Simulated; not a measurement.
Entries from a set of simulations; values are calculated unless marked as measured.

### Magnetic state of Ti3Sb from several starts

Symmetry: Pm-3n, No. 223, cubic system. Conventional cell: a = 5.218 Å, b = 5.218 Å, c = 5.218 Å, α = 90.00°, β = 90.00°, γ = 90.00°. Nearest to Ti lie 2 Ti at 2.61 Å and 4 Sb at 2.92 Å. Nearest to Sb lie 12 Ti at 2.92 Å. Farther neighbours are not listed.

```yaml
method: LDA; plane-wave spin-polarised DFT, collinear, default PAW files, self-consistent single point (and 1 further level or step)
program: unnamed code
settings_of_one_run: cutoff 420 eV, 8×8×8 k-mesh, Fermi-Dirac occupations, smearing width 0.1 eV, search for lower states off, start orbitals atoms, PAW set soft 2
cost: 2 runs, 99 s in all on 4 threads of Arm Neoverse V2, shared host (the runs of this entry)
notes: The program’s warnings: seeded moment not kept. Functional: LDA. The cell is a database entry; whether it is the phase that this substance takes at low temperature was not checked, so the results belong to this structure alone. The program’s own search for lower states was off in the run that this rests on.
lowest_state_found: non-magnetic
starts_that_kept_a_moment: 0 of 2
```

None of the 2 starts keeps a moment, so these runs find no magnetism at this level; orders in larger cells may still exist. The runs' energies spread over under 0.001 meV an atom.

[Logs and program files are shortened in this print: banners, set-up blocks, solver, clock and traceback lines can be left out without a mark of their own.]

[Logs are printed without paths, hosts, clocks, repeated set-up lines and the standing remarks that a program may print on its own settings, such as how far it seeks lower states.]

[Hosts, paths, dates, database ids (printed as entryN), source tags and the programs' standing remarks are cut or masked in the printed files.]

[Where a cell is said to come from a database of computed structures, the database is the Materials Project.]
